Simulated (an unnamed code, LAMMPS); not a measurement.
## Mg2+ TFSI- in gamma-butyrolactone at 470 K (110 atoms): a short ab initio trajectory

Wanted: a short trajectory of Mg2+ TFSI- in gamma-butyrolactone at 470 K (110 atoms) with its pair distributions.

Method: Kohn-Sham DFT, PBE+D4, PAW (set soft_2), plane waves, in the unnamed code.

## (1) Set-up

The cell holds 110 atoms: 4 N, 8 S, 24 O, 24 C, 24 F, 24 H and 2 Mg. Its edges and angles: a = 11.872 Å, b = 11.872 Å, c = 11.872 Å, α = 90.0°, β = 90.0°, γ = 90.0°. 4 gamma-butyrolactone, 2 Mg2+, 4 TFSI- placed at random, at 1.5 g/cm³; overlaps pushed apart, then 10 ps at 550 K with divalent ions of Li, Roberts, Chakravorty and Merz (J. Chem. Theory Comput. 9, 2733 (2013)); MMFF94 bonds, angles, torsions, charges and radii (Halgren, J. Comput. Chem. 17, 490 (1996)) in harmonic and 12-6 forms; charges of ions scaled by 0.8. Snapshot after 30 ps at 470 K and fixed volume.

Limits known from the start: The network of contacts between molecules at the start is that of the classical potential that made the cell. The density was typed from a rule of thumb and may lie off the real one at this temperature. The Brillouin zone is sampled at Γ only, in a cell whose shortest periodic width is 12 Å.

## (2) The classical run that made the cell

A classical potential makes the cell.

This step: classical MD, divalent ions of Li, Roberts, Chakravorty and Merz (J. Chem. Theory Comput. 9, 2733 (2013)); MMFF94 bonds, angles, torsions, charges and radii (Halgren, J. Comput. Chem. 17, 490 (1996)) in harmonic and 12-6 forms; charges of ions scaled by 0.8 (LAMMPS 22 Jul 2025 - Update 4).

in.lmp reads:

```
# Mg2+ TFSI- in gamma-butyrolactone
units real
atom_style full
boundary p p p
bond_style harmonic
angle_style harmonic
dihedral_style opls
improper_style harmonic
special_bonds lj 0 0 0.5 coul 0 0 0.75
read_data data.lmp
neigh_modify delay 0 every 1 check yes one 4000
comm_modify cutoff 12.0
timestep 0.5
thermo_style custom step time temp pe press density
thermo_modify norm yes
# push overlapping molecules apart
pair_style soft 2.6
pair_coeff * * 0.0
variable a equal ramp(1,60)
fix ad all adapt 1 pair soft a * * v_a
velocity all create 550 463149 mom yes dist gaussian
fix lim all nve/limit 0.03
fix lan all langevin 550 550 50 463150 zero yes
thermo 1000
run 3000 post no
unfix ad
pair_style lj/cut/coul/long 9.0
pair_modify mix arithmetic tail yes
pair_coeff 1 1 0.0721 3.5530   # N
pair_coeff 2 2 0.2681 3.4180   # S
pair_coeff 3 3 0.0763 3.0960   # O
pair_coeff 4 4 0.0678 3.3680   # C
pair_coeff 5 5 0.0801 2.5590   # F
pair_coeff 6 6 0.0763 2.9870   # O
# [... 22 lines left out ...]
compute msd all msd com yes
thermo 7500
fix md all nvt temp 470 470 100
run 30000 post no
print "== T470: mean square displacement over the hold $(c_msd[4]:%.2f) A^2"
unfix md
uncompute msd
write_dump all custom T470.dump id type xs ys zs modify sort id
```

The run is started by

```sh
$ lmp -in in.lmp -log none -nocite
```

Numbers of over 12 decimals in the logs are rounded to 6 here.

What it wrote:

```text
LAMMPS (22 Jul 2025 - Update 4)
Reading data file ...
  orthogonal box = (0 0 0) to (11.87194 11.87194 11.87194)
  110 atoms
  orthogonal box = (0 0 0) to (11.87194 11.87194 11.87194)
  104 bonds
  188 angles
  208 dihedrals
  4 impropers
WARNING: Bond/angle/dihedral extent > half of periodic box length
   Step          Time           Temp          PotEng         Press         Density
         0   0              550            0.70300669    -13289.353      1.5019993
      1000   500            613.06928      1.6995636      13357.075      1.5019993
      2000   1000           486.6653       2.0204053      8458.2361      1.5019993
      3000   1500           590.41074      1.8830031      8511.7366      1.5019993
WARNING: Bond/angle/dihedral extent > half of periodic box length
PPPM initialization ...
  G vector (1/distance) = 0.30788538
  grid = 8 8 8
[... 31 lines left out ...]
WARNING: Bond/angle/dihedral extent > half of periodic box length
   Step          Time           Temp          PotEng         Press         Density
[... 4 lines left out ...]
WARNING: Bond/angle/dihedral extent > half of periodic box length
WARNING: Bond/angle/dihedral extent > half of periodic box length
   Step          Time           Temp          PotEng         Press         Density
[... 2 lines left out ...]
     30000   29000          441.11698     -1.5767661      2902.3313      1.5019993
     37500   36500          499.68853     -1.641492       7960.8085      1.5019993
     45000   44000          459.34608     -1.638107       2607.0326      1.5019993
     47000   46000          433.65157     -1.829945      -1465.924       1.5019993
WARNING: Bond/angle/dihedral extent > half of periodic box length
== T470: mean square displacement over the hold 12.93 A^2
```

The input also reads data.lmp (atoms, bonds and types; not printed here).

## (3) Single point at the start

The forces at the start show how far the geometry lies from a minimum of this functional.

input.yaml reads:

```yaml
crystal:
  lattice:
    - [11.87194, 0.0, 0.0]
    - [0.0, 11.87194, 0.0]
    - [0.0, 0.0, 11.87194]
  atoms:
    - { symbol: "N", position: [0.96341, 0.49183, 0.24902] }
    - { symbol: S, position: [0.93168, 0.39867, 0.16528] }
    - { symbol: O, position: [0.81392, 0.39229, 0.13845] }
    - { symbol: O, position: [0.98834, 0.29204, 0.19325] }
    - { symbol: C, position: [0.0024, 0.46006, 0.04501] }
    - { symbol: F, position: [0.92697, 0.47764, 0.95593] }
    - { symbol: F, position: [0.09038, 0.39717, 0.99497] }
    - { symbol: F, position: [0.04814, 0.5607, 0.06478] }
    - { symbol: S, position: [0.08183, 0.477, 0.30461] }
    - { symbol: O, position: [0.17379, 0.45695, 0.22273] }
    - { symbol: O, position: [0.095, 0.39835, 0.39675] }
    - { symbol: C, position: [0.09919, 0.61519, 0.36936] }
    - { symbol: F, position: [0.03593, 0.62515, 0.46748] }
    - { symbol: F, position: [0.07083, 0.69948, 0.30143] }
    - { symbol: F, position: [0.20943, 0.63312, 0.40691] }
    - { symbol: "N", position: [0.19076, 0.92134, 0.5166] }
    - { symbol: S, position: [0.20822, 0.85482, 0.62955] }
    - { symbol: O, position: [0.25578, 0.91622, 0.72587] }
    - { symbol: O, position: [0.25811, 0.74593, 0.60511] }
    - { symbol: C, position: [0.05605, 0.84041, 0.67017] }
    - { symbol: F, position: [0.99707, 0.93906, 0.68106] }
    - { symbol: F, position: [0.05071, 0.78777, 0.77042] }
    - { symbol: F, position: [0.99369, 0.77574, 0.59592] }
    - { symbol: S, position: [0.30156, 0.99311, 0.48474] }
    - { symbol: O, position: [0.38392, 0.01232, 0.57254] }
    - { symbol: O, position: [0.27513, 0.0965, 0.42428] }
    - { symbol: C, position: [0.37091, 0.90246, 0.39216] }
    - { symbol: F, position: [0.43581, 0.94739, 0.30836] }
    - { symbol: F, position: [0.28711, 0.84364, 0.34358] }
    - { symbol: F, position: [0.44081, 0.82617, 0.45096] }
    - { symbol: "N", position: [0.23771, 0.31467, 0.79811] }
    - { symbol: S, position: [0.2396, 0.35035, 0.66945] }
    - { symbol: O, position: [0.19164, 0.27066, 0.58246] }
    - { symbol: O, position: [0.34596, 0.39989, 0.64171] }
    - { symbol: C, position: [0.13592, 0.46804, 0.68163] }
    - { symbol: F, position: [0.14115, 0.53292, 0.5844] }
    - { symbol: F, position: [0.1581, 0.53114, 0.77096] }
    - { symbol: F, position: [0.02987, 0.42544, 0.69079] }
    - { symbol: S, position: [0.24951, 0.184, 0.82115] }
    - { symbol: O, position: [0.2711, 0.15248, 0.94056] }
    - { symbol: O, position: [0.31872, 0.12734, 0.7428] }
    - { symbol: C, position: [0.10496, 0.14063, 0.79008] }
    - { symbol: F, position: [0.0978, 0.09172, 0.68849] }
    - { symbol: F, position: [0.01864, 0.21894, 0.80146] }
    - { symbol: F, position: [0.07507, 0.06259, 0.86575] }
    - { symbol: "N", position: [0.64146, 0.0602, 0.93292] }
    - { symbol: S, position: [0.66448, 0.09636, 0.80443] }
    - { symbol: O, position: [0.56622, 0.07726, 0.73238] }
    - { symbol: O, position: [0.77444, 0.0712, 0.75627] }
    - { symbol: C, position: [0.66275, 0.24834, 0.81727] }
    - { symbol: F, position: [0.57515, 0.287, 0.87572] }
    - { symbol: F, position: [0.64811, 0.27884, 0.71448] }
    - { symbol: F, position: [0.76058, 0.28598, 0.86197] }
    - { symbol: S, position: [0.56439, 0.95781, 0.93086] }
    - { symbol: O, position: [0.63285, 0.86149, 0.8902] }
    - { symbol: O, position: [0.4509, 0.96322, 0.8916] }
    - { symbol: C, position: [0.55019, 0.93726, 0.082] }
    - { symbol: F, position: [0.54261, 0.0364, 0.13261] }
    - { symbol: F, position: [0.63528, 0.86907, 0.12483] }
    - { symbol: F, position: [0.44814, 0.88226, 0.09966] }
    - { symbol: O, position: [0.14038, 0.14683, 0.26733] }
    - { symbol: C, position: [0.13741, 0.06521, 0.20242] }
    - { symbol: C, position: [0.04536, 0.03424, 0.12968] }
    - { symbol: C, position: [0.07333, 0.91425, 0.11095] }
    - { symbol: C, position: [0.19674, 0.91551, 0.09998] }
    - { symbol: O, position: [0.23143, 0.00552, 0.1774] }
    - { symbol: H, position: [0.04103, 0.08696, 0.05757] }
    - { symbol: H, position: [0.96284, 0.05833, 0.16979] }
    - { symbol: H, position: [0.02932, 0.87579, 0.03618] }
    - { symbol: H, position: [0.05211, 0.8759, 0.19104] }
    - { symbol: H, position: [0.23497, 0.84153, 0.13584] }
    - { symbol: H, position: [0.2252, 0.93694, 0.01527] }
    - { symbol: O, position: [0.51252, 0.8558, 0.68796] }
    - { symbol: C, position: [0.58953, 0.78656, 0.67001] }
    - { symbol: C, position: [0.58765, 0.66243, 0.67523] }
    - { symbol: C, position: [0.69467, 0.62319, 0.62834] }
    - { symbol: C, position: [0.72952, 0.71945, 0.55458] }
    - { symbol: O, position: [0.68121, 0.81628, 0.60728] }
    [... 26 atom lines left out ...]
    - { symbol: H, position: [0.62896, 0.44063, 0.21411] }
    - { symbol: H, position: [0.53305, 0.47029, 0.09356] }
    - { symbol: H, position: [0.54551, 0.28674, 0.05587] }
    - { symbol: H, position: [0.62383, 0.25021, 0.17039] }
    - { symbol: Mg, position: [0.17382, 0.23722, 0.39878] }
    - { symbol: Mg, position: [0.41465, 0.99543, 0.73525] }
kpoints:
  mp_grid: { grid: [1, 1, 1] }
hamiltonian:
  xc: pbe
  dispersion: d4
scf:
  occupations: { method: fermi_dirac, width: 0.025 }
output:
  forces: true
```

The run is started by

```sh
$ dft run input.yaml --threads 4 --pin off --max-ram 8192MiB --backend cpu --events-out ev --progress --plain --runs-dir out
```

What it wrote:

```text
Engine: dft, x86_64-unknown-linux-gnu
Pseudopotentials: kind: paw
Pseudopotential: N, paw, valence charge 5, recommended cutoff 420 eV (normal), N.paw
Pseudopotential: S, paw, valence charge 6, recommended cutoff 420 eV (normal), S.paw
Pseudopotential: O, paw, valence charge 6, recommended cutoff 420 eV (normal), O.paw
Pseudopotential: C, paw, valence charge 4, recommended cutoff 420 eV (normal), C.paw
Pseudopotential: F, paw, valence charge 7, recommended cutoff 420 eV (normal), F.paw
Pseudopotential: H, paw, valence charge 1, recommended cutoff 420 eV (normal), H.paw
Pseudopotential: Mg, paw, valence charge 10, recommended cutoff 420 eV (normal), Mg.paw
[... 5 lines on functional and potentials left out ...]
Crystal: 110 atoms, lattice volume = 1673.266 Å³
Basis set: ecut = 420 eV, 32675 PW (Γ), exchange–correlation on 160×160×160 points (8 copies of the dense FFT grid, shifted against one another)
Bands: 370, of which v1, the nominal top of the filled ones, is band 260 counted from 1 (259 counted from 0)
Symmetry: 1 space group operations
Space group: P1 (ITA 1), of the structure as read, at distance tolerance 1.2e-4 Å
k-points: 1
[... 15 lines on functional and potentials left out ...]
Initial density: superposition of atomic densities (neutral atoms: chi_scale 0, normalization atom), corrected by the library's trained network
Initial wavefunctions: pseudopotential atomic-orbital guess
Functional: x = pbe(κ = 0.804, μ = 0.219515), c = pbe(β = 0.066725)
SCF iter   1: F=—  HF=-51995.609301 eV  |F-HF|=—  |Δ(HF+E_count)|=         —  Δρ=6.45e-3  dr2=7.47e-1  ethr=1.77e-3  ⟨swp⟩=6.0  Hψ=1565  notcnv=0  defer=95
preconditioner: auto → Resta (q_TF=auto, 2.245 Å⁻¹)  ε∞=2.5  [insulator: Δε(μ)=4.347 eV  Ē_g=16.607 eV  σ=0.025 eV  W_gap=1.00  n_scr=340 (ndim 8)  ℏωp=20.1 eV  f_vac=0.391  D(μ)=0.00/eV (n_scr^D=0)  ε∞_Penn≈2.5  vacuum switching on, ρ_ref=2.0e-2 e/Å³]
SCF iter   2: F=—  HF=-51995.387062 eV  |F-HF|=—  |Δ(HF+E_count)|=   2.22e-1  Δρ=3.28e-3  dr2=1.37e-1  ethr=1.44e-4  ⟨swp⟩=2.0  Hψ=646  notcnv=0  defer=106
SCF iter   3: F=—  HF=-51995.378737 eV  |F-HF|=—  |Δ(HF+E_count)|=   8.33e-3  Δρ=1.50e-3  dr2=3.47e-2  ethr=2.64e-5  ⟨swp⟩=3.0  Hψ=518  notcnv=0  defer=37
automatic band count: iteration 3 solves 301 bands in place of 370: the levels show a gap, and the empty bands left out lie too high to hold charge; the band table lists the bands solved (type scf.n_extra_bands for more)
SCF iter   4: F=—  HF=-51995.376770 eV  |F-HF|=—  |Δ(HF+E_count)|=   1.97e-3  Δρ=5.98e-4  dr2=5.33e-3  ethr=6.68e-6  ⟨swp⟩=3.0  Hψ=521  notcnv=0  defer=37
SCF iter   5: F=—  HF=-51995.376044 eV  |F-HF|=—  |Δ(HF+E_count)|=   7.27e-4  Δρ=2.32e-4  dr2=6.75e-4  ethr=1.02e-6  ⟨swp⟩=3.0  Hψ=573  notcnv=0  defer=36
SCF iter   6: F=—  HF=-51995.376019 eV  |F-HF|=—  |Δ(HF+E_count)|=   2.42e-5  Δρ=7.02e-5  dr2=5.30e-5  ethr=1.30e-7  ⟨swp⟩=2.0  Hψ=486  notcnv=0  defer=36
SCF iter   7: F=—  HF=-51995.376830 eV  |F-HF|=—  |Δ(HF+E_count)|=   8.10e-4  Δρ=3.30e-5  dr2=1.40e-5  ethr=1.02e-8  ⟨swp⟩=2.0  Hψ=520  notcnv=0  defer=36
SCF iter   8: F=—  HF=-51995.376829 eV  |F-HF|=—  |Δ(HF+E_count)|=   5.52e-7  Δρ=8.56e-6  dr2=7.05e-7  ethr=2.70e-9  ⟨swp⟩=2.0  Hψ=493  notcnv=0  defer=36
SCF iter   9: F=—  HF=-51995.376830 eV  |F-HF|=—  |Δ(HF+E_count)|=   3.44e-7  Δρ=3.43e-6  dr2=1.34e-7  ethr=1.92e-11  ⟨swp⟩=4.0  Hψ=1077  notcnv=0
SCF iter  10: F=-51995.376830 eV  HF=-51995.376830 eV  |F-HF|=9.17e-10  |Δ(HF+E_count)|=   2.22e-8  Δρ=1.16e-6  dr2=1.61e-8  ethr=1.92e-11  ⟨swp⟩=4.0  Hψ=1052  notcnv=0
SCF 1 converged in 10 iterations: F = -51995.376830 eV  dr2 = 1.61e-8
  greatest PAW one-centre occupation: 1.000 electrons in one spin orbital (limit 2), on the Mg atom at site 109 (counted from 0), in its partial waves of l = 0
SCF converged after 10 iterations
Free energy (F): -51995.376830 eV
Harris-Foulkes:  -51995.376830 eV  (|F-HF|=9.17e-10)
Internal energy: -51995.376830 eV  (E = F + TS)
E sigma→0 (E₀):  -51995.376830 eV
Fermi energy:    1.358881 eV
--- Per-component energies (eV) ---
  E_band       = -5703.822507
  E_kinetic    = 13290.989817
  E_local      = -74515.067448  (includes V_loc(G=0)·N_el)
  E_nonlocal   = 4182.406302
  E_hartree    = 30810.401002
  E_xc         = -6114.165870
  E_vxc        = -7481.710693  (∫ρ·V_xc dr)
  E_paw        = -16904.517973  (= ΣΔE_a)
  E_vpaw       = -2801.320241  (= ΣTr[D̂ρ^β])
  E_aug_tail   = 0.076144  (compensation charges beyond the density's cutoff)
  E_ewald      = -2738.056817
  E_disp       = -7.441986  (pairwise vdW)
  E_smearing   = -0.000000  (= −TS)
  E_closure    = -0.000000  (closes the sum)
  Σ components = -51995.376830   (vs F -51995.376830, Δ=0.00e0)
--- Forces (eV/Å), atoms counted from 1 ---
  atom   1  N     -0.67978445     1.77116577     2.53149244
  atom   2  S      0.18207690    -3.57475225    -0.20737414
  atom   3  O     -0.44798687     0.52737079    -0.02024895
  atom   4  O     -0.68365173     0.76643079    -0.65088388
  atom   5  C      1.65831170     0.35426898    -4.73626655
  atom   6  F      0.34743265    -0.40439735     1.08595140
  atom   7  F     -1.54326482     0.28436436     1.27581415
  atom   8  F     -0.24258643     0.26074892     0.20930992
  atom   9  S      3.28031042    -1.11928666    -2.27706998
  atom  10  O     -1.17284091     1.35855961     0.73478221
  atom  11  O     -0.73033684    -0.63702461     1.42183176
  atom  12  C      0.82817912     1.64972658     2.81158345
  atom  13  F     -0.34698257    -0.02953026    -2.40122220
  atom  14  F      0.02360533    -0.02666566    -0.31711215
[...]
atom 109  Mg     0.78997980     0.84479603     0.09654984
  atom 110  Mg     0.31031587    -0.88866047    -0.69929538
  max |Σ_I F_I| component: 5.41e-5 eV/Å
```

It took 14 s on 4 threads of Intel Xeon 6975P-C (Granite Rapids), shared host; peak memory 2.2 GiB.

The run gave:

| Item | Value |
| --- | --- |
| free energy | -51995.3768 eV |
| free energy per atom | -472.6852 eV/atom |
| SCF cycles | 10 |
| r.m.s. force component | 1.279 eV/Å |
| longest force | 6.547 eV/Å |
| Fermi energy | 1.359 eV |

The r.m.s. force component of 1.3 eV/Å sets the starting point.

Neighbours are counted within 1.85 Å (C-C), 1.62 Å (C-F), 1.34 Å (C-H), 1.73 Å (C-O), 2.21 Å (C-S), 1.93 Å (O-S), 2.62 Å (O-Mg), 2.02 Å (S-N).

Length of the force by element and coordination:

```csv
element,coordination,atoms,mean length of the force (eV/Å),spread,least,most
C,all,24,2.75,0.966,0.996,5.03
C,3,4,2.61,0.613,2.07,3.65
C,4,20,2.77,1.02,0.996,5.03
F,all,24,1.41,0.803,0.225,3.22
H,all,24,1.10,0.410,0.311,1.91
Mg,all,2,1.17,0.006,1.16,1.17
N,all,4,2.39,0.795,1.08,3.16
O,all,24,1.72,0.827,0.461,3.30
O,1,8,1.39,0.583,0.692,2.59
O,2,16,1.88,0.879,0.461,3.30
S,all,8,3.59,1.66,1.54,6.55
```

[end of part 1 of 3]

[Logs are printed without paths, hosts, clocks, repeated set-up lines and the standing remarks that a program may print on its own settings, such as how far it seeks lower states.]

[Hosts, paths, dates, database ids (printed as entryN), source tags and the programs' standing remarks are cut or masked in the printed files.]

[The MMFF94 radii named for the starting cell were scaled by 0.96; in molecules described by MMFF94, hydrogen bound to N, O or S took a small fixed 12-6 site in their place.]
